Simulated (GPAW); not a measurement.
# Quasiparticle gap of LiF (P6_3mc) in GPAW, part 2 of 2

Aim: the G0W0 gap of LiF (P6_3mc) on LDA, step by step.

GPAW 26.7.0; LDA and many-body steps on it, plane waves. Known limits of the many-body steps: not at the basis limit; coarse k mesh.

So far. Step 3 (Bands along the symmetry lines): The gap is 7.558 eV, as in the run before at this level. Step 4 (Empty states on the mesh, 3×3×4 mesh, 98 bands): On this mesh the gap is 7.558 eV.

**5. Screening and self-energy, 3×3×4 mesh, 88 bands, screening to 100 eV**

Now the one-shot GW correction: screening in the RPA, then the self-energy of the levels asked for.

This step: G0W0 on LDA, plane waves, PAW.

The input, run.py:

```python
import json
import numpy as np
from gpaw.mpi import world
from gpaw.response.g0w0 import G0W0

gw = G0W0('full.gpw',
    filename='gw',
    kpts=[0],
    bands=(6, 10),
    ecut=100,
    nbands=88,
    integrate_gamma='WS',
    ppa=True)
gw.calculate()
res = {mode: {k: v for k, v in r.items() if k != 'sigma_eskwn'}
       for mode, r in gw.all_results.items()}

if world.rank == 0:
    with open('result.json', 'w') as f:
        json.dump(res, f, default=lambda x: x.tolist())
```

Started as:

```bash
$ mpirun -n 4 gpaw python run.py
```

Numbers of over 12 decimals in the logs are rounded to 6 here.

Log:

```text
Using integrator: PointIntegrator
FrequencyGridDescriptor(from 0.000+0.000j to 0.000+27.211j eV, 2 points)
Nonperiodic BCs:  [False False False]
Using integrator: PointIntegrator
FrequencyGridDescriptor(from 0.000+0.000j to 0.000+27.211j eV, 2 points)
Nonperiodic BCs:  [False False False]
  ___  _ _ _
 |   || | | |
 | | || | | |
 |__ ||_____|
 |___|

BZ k-points: Symmetries present (total): 6

  [... matrices ...]
36 k-points: 3 x 3 x 4 Monkhorst-Pack grid + [0.000000,0.000000,1/8]
10 k-points in the irreducible part of the Brillouin zone
       k-points in crystal coordinates                weights
   0:     0.00000000    0.00000000    0.00000000          1/36
   1:     0.00000000    0.00000000    0.25000000          2/36
   2:     0.00000000    0.00000000    0.50000000          1/36
   3:     0.33333333    0.00000000   -0.25000000          6/36
   4:     0.33333333    0.00000000    0.00000000          6/36
   5:     0.33333333    0.00000000    0.25000000          6/36
   6:     0.33333333    0.00000000    0.50000000          6/36
   7:     0.33333333    0.33333333    0.00000000          2/36
   8:     0.33333333    0.33333333    0.25000000          4/36
   9:     0.33333333    0.33333333    0.50000000          2/36

Distributing spins, k-points and bands (1 x 1 x 4) over 4 processes
Number of blocks: 1

Quasi particle states:
k-points (IBZ indices): [0]
Band range: (6, 10)
  [... matrices ...]
Computational parameters:
Plane wave cut-off: 100 eV
Number of bands: 88
Coulomb cutoff: None
Broadening: 0.1 eV

fxc modes: GW
Kernel: RPA
Using Godby-Needs plasmon-pole approximation:
  Fitting energy: i*E0, E0 = 1.000 Hartree
Summing all q:

Calculating screened Coulomb potential
No Coulomb truncation
FrequencyGridDescriptor(from 0.000+0.000j to 0.000+27.211j eV, 2 points)
Removing empty qpoint cache files...

Calculating chi0 body with:
    Ground state adapter containing:
    Number of spins: 1
    Number of kpoints: 36
    Number of irreducible kpoints: 10
    Number of completely occupied states: 8
    Number of partially occupied states: 8
    Occupied states memory: 1.107421875 M / cpu

    Linear response parametrization:
    q_c: [0.0, 0.0, 0.0]
    Number of frequency points: 2
    Planewave cutoff: 100.0
    Number of bands: 88
    Number of planewaves: 97
    Broadening (eta): 1e-06
    comm.size: 4
    kncomm.size: 4
    blockcomm.size: 1

    Memory estimate of potentially large arrays:
        chi0_wGG: 0.287140 M / cpu
Integrating chi0 body.

Symmetries of q_c:
    Direct symmetries (Uq -> q): 6
    Indirect symmetries (TUq -> q): 6
In total 12 allowed symmetries.

  [... matrices ...]
10 groups of equivalent kpoints. 72.222222% reduction.

Integral kind: response function
Integrating chi0 head and wings.

Symmetries of q_c:
    Direct symmetries (Uq -> q): 6
    Indirect symmetries (TUq -> q): 6
In total 12 allowed symmetries.

  [... matrices ...]
10 groups of equivalent kpoints. 72.222222% reduction.

Integral kind: response function wings

Calculating chi0 body with:
    Ground state adapter containing:
    Number of spins: 1
    Number of kpoints: 36
    Number of irreducible kpoints: 10
    Number of completely occupied states: 8
    Number of partially occupied states: 8
    Occupied states memory: 1.107421875 M / cpu

[... the further q-points ...]

Results:
f:      Occupation numbers
eps:     KS-eigenvalues [eV]
vxc:     KS vxc [eV]
exx:     Exact exchange [eV]
sigma:   Self-energies [eV]
dsigma:  Self-energy derivatives
Z:       Renormalization factors
qp:      QP-energies [eV]

k-point 0 (0): (0.000, 0.000, 0.000)                GW
band       f     eps     vxc     exx   sigma  dsigma       Z      qp
                                                                   GW
   6   1.000  -2.648 -23.948 -31.547   4.600  -0.217   0.822  -5.113
   7   1.000  -2.498 -24.114 -31.654   4.592  -0.217   0.822  -4.920
   8   0.000   5.061 -10.465  -5.568  -2.715  -0.114   0.897   7.019
   9   0.000   9.313 -13.007  -7.327  -2.607  -0.135   0.881  12.019
```

Run time: 12 s. Hardware: 4 MPI ranks of Intel Xeon Platinum 8375C at 2.90GHz (Ice Lake), shared host; peak memory 0.87 GiB; 48 s of CPU time.

This step gave:

```yaml
g0w0_gap_on_the_points_computed: 11.94 eV
least_direct_g0w0_gap_on_the_computed_points: 11.94 eV
z_at_the_valence_top: 0.8219
z_at_the_conduction_bottom: 0.8975
starting_gap_on_the_mesh: 7.558 eV
k_of_the_valence_top: 0, 0, 0
k_of_the_conduction_bottom: 0, 0, 0
```

The gap on the mesh goes from 7.56 eV to 11.94 eV, a correction of +4.38 eV.

Limits: finite bands, cutoff and mesh; coarse k mesh. v1 is the top filled band, c1 the lowest empty one. Levels before and after the correction, in eV, zero at the valence-band top of each column:

```
           conduction bottom  valence top
Kohn-Sham               7.56         0.00
     G0W0              11.94         0.00
```

```
           level  energy (eV)
Kohn-Sham   Γ v2       -0.150
Kohn-Sham   Γ v1        0.000
Kohn-Sham   Γ c1        7.558
Kohn-Sham   Γ c2       11.811
     G0W0   Γ v2       -0.193
     G0W0   Γ v1        0.000
     G0W0   Γ c1       11.939
     G0W0   Γ c2       16.940
```

**6. Where the time went**

Times are wall times on 4 MPI ranks of Intel Xeon Platinum 8375C at 2.90GHz (Ice Lake), shared host, good to a factor of about two.

```
                          step   time  share  memory (GiB)
                  ground state  7.2 s   21 %          0.66
bands along the symmetry lines  6.8 s   20 %           0.7
      empty states on the mesh  8.1 s   24 %           1.2
     screening and self-energy   12 s   35 %          0.87
```

**7. Outcome**

| Quantity | Value |
| --- | --- |
| LDA gap | 7.56 eV, direct |
| G0W0 gap on the mesh | 11.94 eV |
| GW settings | 3×3×4 mesh, 88 bands, screening to 100 eV, Godby-Needs plasmon pole |
| known limits | not at the basis limit; coarse k mesh |

**Reading.** G0W0 moves the gap on the mesh from 7.56 eV to 11.94 eV (+4.38 eV), with Z of 0.82 and 0.90 at the edges. Only 1 of the mesh's irreducible points was corrected, so a valley elsewhere could overtake. Bands and cutoff are finite, so the gap is not at the basis limit. The miss can reach some tenths of an eV and take either sign; the mesh is an error of its own. These stock PAW sets were not made for GW. In the G0W0 run levels were corrected at 1 k point alone, so a gap called «on the mesh» is the least over those, and an edge elsewhere would be missed. The 3×3×4 mesh is coarse for this cell, which bears on the long-range parts of exchange and screening.

[Paths, hosts, dates, memory and timing lines, banners, echoed tables and standing remarks are left out of the program output.]

[Logs are printed without paths, hosts, clocks, repeated set-up lines and the standing remarks that a program may print on its own settings, such as how far it seeks lower states.]

[Runs of the session that timed out or met a known fault of the program may be left out.]

[Hosts, paths, dates, database ids (printed as entryN), source tags and the programs' standing remarks are cut or masked in the printed files.]
